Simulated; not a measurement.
# V_Sn (−3) in a 72-atom cell of SnO2 (P4_2/mnm), part 2 of 2

Aim: the structure, spin and electronic states of V_Sn in SnO2 (P4_2/mnm) with charge −3. The model is a cell of 72 host atoms with 1 Sn taken out.

Plane-wave PAW DFT, r2SCAN and PBEsol; relaxation and single points of a defect supercell at fixed charge in a uniform background.

So far: Starting point; Geometry, r2SCAN.

**3. Levels and charges at this geometry**

Level of this step: plane-wave PAW DFT, r2SCAN; single point of a charged defect supercell on the structure relaxed with r2SCAN; PAW set soft_1.

The relaxed structure is kept and the sampling changed to a 2×2×2 shifted mesh. This run also reports how far each state near the gap is spread, and the spin density at the nuclei.

The sampling is now a 2×2×2 shifted mesh.

File qm3_M1.point/input.yaml:

```yaml
crystal:
  checkpoint: "../qm3_M1.relax.run"
  host: checkpoint
total_charge: -3
basis:
  ecutwfc: 500
  xc_grid: 2
hamiltonian:
  xc: r2scan
  pseudopotentials: { kind: paw, paw: { folder: soft_1 } }
kpoints:
  mp_grid: { grid: [2, 2, 2], shift: [0.5, 0.5, 0.5] }
magnetization:
  spin_polarized: true
  initial_magnetization: 1
  spin_locking: { lock_magnetization: hard }
scf:
  occupations: { method: fermi_dirac, width: 0.01 }
  max_iter: 80
output:
  forces: true
  eigenvalues: true
  charged_corrections:
    epsilon: [4.6, 4.6, 4.91]
    static_epsilon: [13.48, 13.48, 10.42]
    defect_position: [0.5, 0.5, 0.666667]
  eigenstates: { localisation: true }
  populations: true
  efg: {}
checkpoint:
  read: "../qm3_M1.relax.run"
  write: "../qm3_M1.point.run"
  compress: false
  write_wavefunctions: false
  write_every: 100000
```

The run is started by

```console
$ dft run input.yaml --threads 8 --pin off --max-ram 15073MiB --backend cpu --events-out ev --progress --plain --runs-dir out
```

Numbers of over 12 decimals in the logs are rounded to 6 here.

Output:

```text
[...]
crystal.checkpoint: the structure is that of <dir>, a `relax` run, at its step 7: its result, under r2scan at a charge of -3 e; 71 atoms read, 0 with a starting moment; crystal.structure_sha256 for this input is
Sn: output.efg is read without spin–orbit coupling, which moves field gradients at and beside such atoms by some per cent and up to a factor of two; PAW files take it under magnetization.noncollinear and magnetization.spin_orbit
[...]
Crystal: 71 atoms, lattice volume = 869.415 Å³
Basis set: ecut = 500 eV, 22119 PW (Γ), exchange–correlation on 144×144×144 points (8 copies of the dense FFT grid, shifted against one another)
Bands: 378, of which v1, the nominal top of the filled ones, is band 307 counted from 1 (306 counted from 0)
Symmetry: 1 space group operations
[...]
k-points: 4 of 8 (time reversal used)
[...]
Stability of the state it starts from, as read at its close in the collinear treatment: not read, because the mixer in use, unlike msr1, does not test its closes by its own steps (another_mixer); its run was given moments
Starting moments: Σ|m| = 1 μB on 71 of 71 sites; this step starts from the density that it was given
[...]
SCF iter  18: F=-166152.310491 eV  HF=-166152.310491 eV  |F-HF|=3.03e-9  |Δ(HF+E_count)|=   6.58e-9  Δρ=6.44e-7 (↑3.03e-7 ↓6.44e-7)  dr2=5.40e-9  dr2_τ=8.96e-11  dr2_m=6.63e-10  M=1.000 μB ∫|m|=1.159 μB  ethr=3.39e-12  ⟨swp⟩=4.0  Hψ=6545  notcnv=0
SCF 1 converged in 18 iterations: F = -166152.310491 eV  dr2 = 5.40e-9
[...]
this state was not tested for a lower state beside it, because the mixer in use, unlike msr1, does not test its closes by its own steps (another_mixer; see scf.mixing.algorithm and scf.lower_state_search)
SCF converged after 18 iterations
Magnetization: 1.0000 μB (307.0000 up, 306.0000 down)
Absolute magnetization: 1.1625 μB (∫|ρ↑−ρ↓|, with the PAW one-centre terms)
[...]
Per-site moments (μB) at R_I (Å): [(-0.000305992, 0.843380), (-6.787748784599921e-5, 0.849682), (0.00137664, 0.848790), [... 68 left out ...]
Free energy (F): -166152.310491 eV
[...]
Internal energy: -166152.310034 eV  (E = F + TS)
E sigma→0 (E₀):  -166152.310263 eV
Entropy (-TS):   -0.000457 eV (-0.006 meV/atom)
Fermi energy:    8.853368 (↑ 10.002109, ↓ 8.853368) eV
[...]
--- Forces (eV/Å), atoms counted from 1 ---
  atom   1  Sn     0.00210874     0.00554439    -0.02097522
  atom   2  Sn    -0.00219517    -0.00165719     0.00493593
  [... 10 atoms left out ...]
  atom  13  Sn    -0.01214059    -0.01250531     0.05447835
  [... 4 atoms left out ...]
  atom  18  O      0.02151573     0.02306171     0.00289934
  [... 9 atoms left out ...]
  atom  28  O     -0.02366555    -0.01293924     0.01156623
  [... 5 atoms left out ...]
  atom  34  O      0.01387366     0.02372732    -0.01118411
  [... 10 atoms left out ...]
  atom  45  O     -0.01841645    -0.01565989     0.01541372
  [... 5 atoms left out ...]
  atom  51  O      0.01984572     0.01985298    -0.01392362
  [... 4 atoms left out ...]
  atom  56  Sn    -0.01028843    -0.02377734    -0.00774544
  [... 4 atoms left out ...]
  atom  61  Sn     0.01420993     0.01828813    -0.05957190
  atom  62  Sn     0.02489149     0.01427477    -0.00017153
  [... 7 atoms left out ...]
  atom  70  O     -0.02669777    -0.02965656    -0.00590051
  [... 1 atom left out ...]
  max |Σ_I F_I| component: 3.16e-4 eV/Å
--- PAW observables at the nuclei: V_zz in 10²¹ V/m², potentials from the cell's mean, atoms counted from 1 ---
  [... 24 lines on atoms farther from the defect left out ...]
  atom  13  Sn V_zz =   -10.864604   η = 0.4153   by run symmetry: allowed
            electrostatic potential = -8174.533969 V   contact ρ = 1310754.129964 e/Å³   contact ρ_s (e/Å³): all electrons -0.455707, valence -0.441223
  [... 8 lines on atoms farther from the defect left out ...]
  atom  18  O  V_zz =    +7.112614   η = 0.2295   by run symmetry: allowed
[...]
atom  28  O  V_zz =    +9.529021   η = 0.4458   by run symmetry: allowed
[...]
atom  34  O  V_zz =    +9.496893   η = 0.4540   by run symmetry: allowed
[...]
atom  45  O  V_zz =    +9.525879   η = 0.4548   by run symmetry: allowed
[...]
atom  51  O  V_zz =    +9.470710   η = 0.4703   by run symmetry: allowed
[...]
atom  56  Sn V_zz =    +7.565747   η = 0.3194   by run symmetry: allowed
[...]
atom  61  Sn V_zz =   -10.919876   η = 0.4145   by run symmetry: allowed
[...]
atom  62  Sn V_zz =    +7.592997   η = 0.3240   by run symmetry: allowed
[...]
atom  70  O  V_zz =    +7.173107   η = 0.2490   by run symmetry: allowed
[...]
F Makov-Payne    = n/a  (the rows are of the electrons' constant alone; dft place-levels tells what screens the charge)
[...]
--- Band table (eV; the first three rows and the last of 8) ---
[...]
[... further k-points left out ...]
--- Löwdin populations: 71 sites ---
  site symbol       q [e]    m [muB]
     0     Sn     12.1722    -0.0011
     1     Sn     12.1772    -0.0003
  [... 10 atoms left out ...]
    12     Sn     12.1778    -0.0059
  [... 4 atoms left out ...]
    17      O      6.7906     0.1570
  [... 9 atoms left out ...]
    27      O      6.8251     0.1649
  [... 5 atoms left out ...]
    33      O      6.8241     0.1672
  [... 10 atoms left out ...]
    44      O      6.8249     0.1660
  [... 5 atoms left out ...]
    50      O      6.8233     0.1698
  [... 4 atoms left out ...]
    55     Sn     12.1684    -0.0113
  [... 4 atoms left out ...]
    60     Sn     12.1778    -0.0057
    61     Sn     12.1684    -0.0111
  [... 7 atoms left out ...]
    69      O      6.7924     0.1533
  [... 1 atom left out ...]
  spilling = 0.005270 (of n_electrons = 613.000000)
```

The job ended after 4.3 min (8 threads of Arm Neoverse V2, shared host; peak memory 13 GiB).

Under r2SCAN at a 2×2×2 shifted mesh the largest force component on this structure is 0.06 eV/Å.

States next to the filling edge at the first k-point, on the run's own zero (eigenstates.tsv). The participation number counts the atoms that a state is spread over, of 71; bands count from 0.

```csv
spin,band,energy (eV),occupation,participation,largest share on,share
down,300,8.509,1.00,10.4,O70,0.13
down,301,8.563,1.00,7.7,O28,0.18
down,302,8.645,1.00,9.9,O45,0.14
down,303,8.706,1.00,10.3,O34,0.15
down,304,8.722,1.00,6.4,O51,0.20
down,305,8.803,0.99,9.1,O70,0.15
down,306,8.914,0.00,8.8,O51,0.15
down,307,11.411,0.00,67.6,Sn2,0.02
down,308,12.814,0.00,46.2,Sn32,0.04
down,309,13.015,0.00,49.3,Sn14,0.04
down,310,13.116,0.00,58.6,Sn2,0.03
up,301,8.254,1.00,10.8,O34,0.15
up,302,8.368,1.00,10.9,O18,0.19
up,303,8.408,1.00,13.7,O28,0.12
up,304,8.409,1.00,10.3,O70,0.17
up,305,8.464,1.00,11.1,O34,0.14
up,306,8.607,1.00,7.1,O45,0.19
up,307,11.393,0.00,67.6,Sn2,0.02
up,308,12.796,0.00,46.2,Sn32,0.04
up,309,13.000,0.00,49.7,Sn14,0.04
up,310,13.107,0.00,58.1,Sn2,0.03
up,311,13.588,0.00,57.1,Sn37,0.03
```

Under r2SCAN at the first k-point of a 2×2×2 shifted mesh, the highest filled state is spin down, spread over 9 of 71 atoms, and the lowest empty one, 0.11 eV above it, is spin down, spread over 9 of 71 atoms.

Valence electrons by atom (Löwdin), nearest atoms first, with the excess over far atoms of the same element, which can also hold differences between inequivalent host sites (the log counts sites from 0):

```csv
atom,distance from the centre (Å),electrons,excess
O70,2.09,6.792,-0.088
O18,2.10,6.791,-0.090
O28,2.21,6.825,-0.055
O34,2.21,6.824,-0.056
O45,2.22,6.825,-0.056
O51,2.22,6.823,-0.057
Sn62,3.13,12.168,-0.004
Sn56,3.14,12.168,-0.004
```

The largest moments in the atoms' spheres: O51 0.14, O34 0.14, O45 0.14, O28 0.14, O18 0.13, O70 0.13 μB.

Isotropic hyperfine couplings from the contact spin densities (Fermi contact term with core polarisation, no dipolar part), the largest:

```csv
atom,isotope,distance from the centre (Å),contact spin density (e/Å³),A (MHz)
Sn56,119Sn,3.14,-0.604,149.9
Sn62,119Sn,3.13,-0.596,147.9
Sn13,119Sn,3.66,-0.456,113.2
Sn61,119Sn,3.65,-0.448,111.3
Sn7,119Sn,3.67,-0.441,109.6
Sn67,119Sn,3.67,-0.432,107.4
Sn49,119Sn,3.71,-0.415,103.1
Sn31,119Sn,3.70,-0.410,101.9
Sn43,119Sn,3.70,-0.408,101.4
Sn25,119Sn,3.70,-0.406,100.9
```

**4. Levels and charges at this geometry, PBEsol**

PBEsol on the same structure is run to see how far the result rests on the functional, though not on the errors that semilocal functionals share; the sampling changes too, to one point at (¼, ¼, ¼), so differences hold both changes. This run also reports how far each state near the gap is spread, and the spin density at the nuclei.

The sampling is now one point at (¼, ¼, ¼).

File qm3_M1.pbesol/input.yaml:

```yaml
crystal:
  checkpoint: "../qm3_M1.relax.run"
  host: checkpoint
total_charge: -3
basis:
  ecutwfc: 420
  xc_grid: 2
hamiltonian:
  xc: pbesol
  pseudopotentials: { kind: paw, paw: { folder: soft_1 }, xc_functional: pbe }
kpoints:
  mp_grid: { grid: [1, 1, 1], shift: [0.25, 0.25, 0.25] }
magnetization:
  spin_polarized: true
  initial_magnetization: 1
  spin_locking: { lock_magnetization: hard }
scf:
  occupations: { method: fermi_dirac, width: 0.01 }
  max_iter: 80
output:
  forces: true
  eigenvalues: true
  charged_corrections:
    epsilon: [4.6, 4.6, 4.91]
    static_epsilon: [13.48, 13.48, 10.42]
    defect_position: [0.5, 0.5, 0.666667]
  eigenstates: { localisation: true }
  populations: true
  efg: {}
  band_densities: [{ bands: [v1, v1] }, { bands: [c1, c1] }]
  write_density: true
  write_potential: true
  volumetric_format: npy
checkpoint:
  write: "../qm3_M1.pbesol.run"
  compress: false
  write_wavefunctions: false
  write_every: 100000
```

Output:

```text
[...]
Crystal: 71 atoms, lattice volume = 869.415 Å³
Basis set: ecut = 420 eV, 16953 PW (Γ), exchange–correlation on 128×128×144 points (8 copies of the dense FFT grid, shifted against one another)
Bands: 378, of which v1, the nominal top of the filled ones, is band 307 counted from 1 (306 counted from 0)
Symmetry: 1 space group operations
[...]
k-points: 1
[...]
Starting moments: Σ|m| = 1 μB on 71 of 71 sites
[...]
SCF iter   1: F=—  HF=-163733.491457 eV  |F-HF|=—  |Δ(HF+E_count)|=         —  Δρ=3.17e-2 (↑3.14e-2 ↓3.17e-2)  dr2=2.47e1  dr2_m=1.59e-1  M=1.000 μB ∫|m|=1.054 μB  β_m=0.30  ethr=3.10e-3  ⟨swp⟩=5.0  Hψ=2746  notcnv=0  defer=93
[...]
--- Löwdin populations: 71 sites ---
  site symbol       q [e]    m [muB]
     0     Sn     12.3094    -0.0011
     1     Sn     12.3143    -0.0003
[...]
12     Sn     12.3145    -0.0039
[...]
17      O      6.7399     0.1293
[...]
27      O      6.7677     0.1582
[...]
33      O      6.7670     0.1599
[...]
44      O      6.7676     0.1591
  [... 5 atoms left out ...]
    50      O      6.7664     0.1620
  [... 4 atoms left out ...]
    55     Sn     12.3063    -0.0090
  [... 4 atoms left out ...]
    60     Sn     12.3145    -0.0038
    61     Sn     12.3063    -0.0089
  [... 7 atoms left out ...]
    69      O      6.7412     0.1267
  [... 1 atom left out ...]
  spilling = 0.005157 (of n_electrons = 613.000000)
--- Band densities, each state counted as filled ---
  window                                       electrons  max residual (eV)  cut levels
  bands: [v1, v1]                    1.000000 + 1.000000             8.9e-8           0
  bands: [c1, c1]                    1.000000 + 1.000000             2.1e-5           0
[key lines of the parts left out:]
SCF converged after 25 iterations
Magnetization: 1.0000 μB (307.0000 up, 306.0000 down)
Free energy (F): -163729.787952 eV
Fermi energy:    9.012525 (↑ 9.916087, ↓ 9.012525) eV
```

It took 58 s on 8 threads; peak memory 3.3 GiB; 7.4 min of CPU time.

Under PBEsol at one point at (¼, ¼, ¼) the largest force component on this structure is 0.15 eV/Å, so it isn't at rest in these settings.

Under PBEsol at one point at (¼, ¼, ¼), the highest filled state is spin down, spread over 9 of 71 atoms, and the lowest empty one, 0.05 eV above it, is spin down, spread over 10 of 71 atoms.

The largest moments in the atoms' spheres: O51 0.13, O34 0.13, O45 0.13, O28 0.13, O18 0.11, O70 0.11 μB.

Isotropic hyperfine couplings from the contact spin densities (Fermi contact term with core polarisation, no dipolar part), the largest:

```csv
atom,isotope,distance from the centre (Å),contact spin density (e/Å³),A (MHz)
Sn56,119Sn,3.14,-0.582,144.6
Sn62,119Sn,3.13,-0.577,143.3
Sn49,119Sn,3.71,-0.371,92.2
Sn31,119Sn,3.70,-0.368,91.3
Sn43,119Sn,3.70,-0.366,91.0
```

Spin density in the ab plane at fractional z = 0.667, through the centre, with atoms of Sn and O within 0.45 Å of it.

Values in e/Å³, 13 rows by 16 columns, each cell a mean:
```
0.00 0.00 0.00 0.00 0.00 0.00 0.00 0.00 0.00 0.00 0.00 0.00 0.00 0.00 0.00 0.00
0.00 0.00 0.00 0.00 0.00 0.00 0.00 0.00 0.00 0.00 0.00 0.00 0.00 0.00 0.00 0.00
0.00 0.00 0.00 0.00 0.00 0.00 0.00 0.00 0.00 0.00 0.00 0.00 0.00 0.00 0.00 0.00
0.00 0.00 0.00 0.00 0.00 0.00 0.00 0.00 0.00 0.03 0.07 0.00 0.00 0.00 0.00 0.00
0.00 0.00 0.00 0.00 0.00 0.00 0.00 0.00 0.00 0.02 0.14 0.09 0.01 0.00 0.00 0.00
0.00 0.00 0.00 0.00 0.00 0.00 0.00 0.00 0.00 0.00 0.02 0.02 0.00 0.00 0.00 0.00
0.00 0.00 0.00 0.00 0.00 0.00 0.00 0.00 0.00 0.00 0.00 0.00 0.00 0.00 0.00 0.00
0.00 0.00 0.00 0.00 0.02 0.06 0.00 0.00 0.00 0.00 0.00 0.00 0.00 0.00 0.00 0.00
0.00 0.00 0.00 0.00 0.03 0.15 0.08 0.00 0.00 0.00 0.00 0.00 0.00 0.00 0.00 0.00
0.00 0.00 0.00 0.00 0.00 0.02 0.03 0.00 0.00 0.00 0.00 0.00 0.00 0.00 0.00 0.00
0.00 0.00 0.00 0.00 0.00 0.00 0.00 0.00 0.00 0.00 0.01 0.00 0.00 0.00 0.00 0.00
0.00 0.00 0.00 0.00 0.00 0.00 0.00 0.00 0.00 0.00 0.00 0.00 0.00 0.00 0.00 0.00
0.00 0.00 0.00 0.00 0.00 0.00 0.00 0.00 0.00 0.00 0.00 0.00 0.00 0.00 0.00 0.00
```
Columns run along a (9.5 Å), rows up along b (9.5 Å). Atoms in or near the plane, at fractional coordinates: Sn at (0.00, 0.00), O at (0.15, 0.15), O at (0.34, 0.34), Sn at (0.00, 0.50), O at (0.15, 0.66), O at (0.34, 0.85), Sn at (0.50, 0.00), O at (0.66, 0.15), O at (0.85, 0.34), O at (0.66, 0.66), O at (0.85, 0.85).

**5. Results**

| Property | Result |
| --- | --- |
| charge | −3 |
| total moment | 1.00 μB, locked in the input |
| energy gained in the first finished relaxation of this state as set up | 2.95 eV, from the randomly displaced start |
| largest displacement from the ideal sites (r2SCAN) | 0.15 Å |
| atoms nearest to the centre (r2SCAN) | O 2.09, O 2.10, O 2.21, O 2.21, O 2.22, O 2.22 Å |
| highest filled state at the first k-point (r2SCAN, 2×2×2 shifted mesh) | spin down, spread over 9 of 71 atoms |
| lowest empty state at the first k-point (r2SCAN, 2×2×2 shifted mesh) | 0.11 eV above it, spin down, spread over 9 of 71 atoms |
| largest moment in an atom's sphere (r2SCAN, 2×2×2 shifted mesh) | 0.14 μB on O51; 5 others come within a tenth of that |
| largest contact hyperfine coupling (r2SCAN, 2×2×2 shifted mesh) | 150 MHz (119Sn, Sn56) |
| highest filled state at the first k-point (PBEsol, one point at (¼, ¼, ¼)) | spin down, spread over 9 of 71 atoms |
| lowest empty state at the first k-point (PBEsol, one point at (¼, ¼, ¼)) | 0.05 eV above it, spin down, spread over 10 of 71 atoms |
| largest moment in an atom's sphere (PBEsol, one point at (¼, ¼, ¼)) | 0.13 μB on O51; 3 others come within a tenth of that |

At charge −3 the cell relaxes by 2.95 eV from its start (a figure that depends in part on that start) in its first finished relaxation; after the last one (r2SCAN) atoms stand up to 0.15 Å from the ideal sites; at the first k-point (r2SCAN, 2×2×2 shifted mesh) the highest filled state is spread over 9 of 71 atoms and the lowest empty one lies 0.11 eV above it. The energy fell by 2.946 eV from the randomly displaced start; against the sites as typed, O51 ends farthest off, by 0.15 Å, once the mean shift is taken out. What this leaves open (r2SCAN results): r2SCAN makes the gap too small and tends to spread out bound carriers; spin–orbit coupling, which can matter with heavy atoms, is left out.

[Logs are printed without paths, hosts, clocks, repeated set-up lines and the standing remarks that a program may print on its own settings, such as how far it seeks lower states.]

[Hosts, paths, dates, database ids (printed as entryN), source tags and the programs' standing remarks are cut or masked in the printed files.]

[A defect's name tells the site on which it was built; relaxed atoms can leave that site.]

[For some hosts the program warned that the k-mesh of the response run may be too coarse for force constants and the static dielectric constant; such warnings are not shown here.]
